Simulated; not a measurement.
System: ZrS3 (layers cut from the bulk crystal).

The cell holds 8 atoms: 6 S and 2 Zr. Its edges and angles: a = 5.109 Å, b = 3.612 Å, c = 35.000 Å, α = 90.0°, β = 90.0°, γ = 90.0°. It derives from ZrS3. Vacuum lies along c.

```xyz
8
Lattice="5.1089 0.0000 0.0000 0.0000 3.6117 0.0000 0.0000 0.0000 35.0000" Properties=species:S:1:pos:R:3
S     4.4943    2.7088   14.5526
S     2.4086    2.7088   14.5532
Zr    3.4518    0.9029   16.1209
S     0.8973    0.9029   17.0082
S     3.4518    2.7088   17.9918
Zr    0.8973    2.7088   18.8791
S     1.9405    0.9029   20.4468
S     4.9636    0.9029   20.4474
```

The structure was relaxed with PBE-D3(BJ). At the settings of the band run the largest force is still 0.11 eV/Å. The runs that relaxed it are not among those shown.

Gaps computed with an electronic-structure code without a self-energy: PBE 1.09 eV, PBE+SOC 1.08 eV and HSE06 1.97 eV.

Question: What gap should G0W0 on PBE give (4×4×1 mesh, 442 empty bands, screening to 45 eV, PAW set soft_1 files)?

About 2.13 eV: on its mesh the run moves the gap from 1.09 eV by +1.05 eV. Among the scalar-relativistic levels given, HSE06 is nearest (−0.16 eV). Bands and cutoff are finite, so the gap is not at the basis limit. The miss can reach some tenths of an eV and take either sign; the mesh is an error of its own. The mesh in the plane is coarse for a sheet; gap and any exciton binding can still move on denser ones. The many-body steps are scalar-relativistic: spin-orbit coupling is not in them.

Measured cost of this study's runs, whether or not they are used above (ZrS3, 8 atoms, cutoff 420 eV), all on 4 threads of Arm Neoverse V2, shared host:

| run | level | k-mesh | empty bands | screening cutoff | frequencies | wall time |
| --- | --- | --- | --- | --- | --- | --- |
| SCF and bands | PBE | 4×6×1 | – | – | – | 15 s |
| G0W0 | PBE | 4×4×1 | 442 | 45 eV | contour deformation | 3.8 min |
| SCF and bands | HSE06 | 2×4×1 | – | – | – | 2.8 min |
| SCF and bands | PBE, spin-orbit | 4×6×1 | – | – | – | 2.3 min |

[Paths, hosts, dates, memory and timing lines, banners, echoed tables and standing remarks are left out of the program output.]

[Logs are printed without paths, hosts, clocks, repeated set-up lines and the standing remarks that a program may print on its own settings, such as how far it seeks lower states.]

[Runs of the session that timed out or met a known fault of the program may be left out.]

[Cells called generated may have been cut or substituted from an entry of the Crystallography Open Database or the Materials Project.]

[Hosts, paths, dates, database ids (printed as entryN), source tags and the programs' standing remarks are cut or masked in the printed files.]
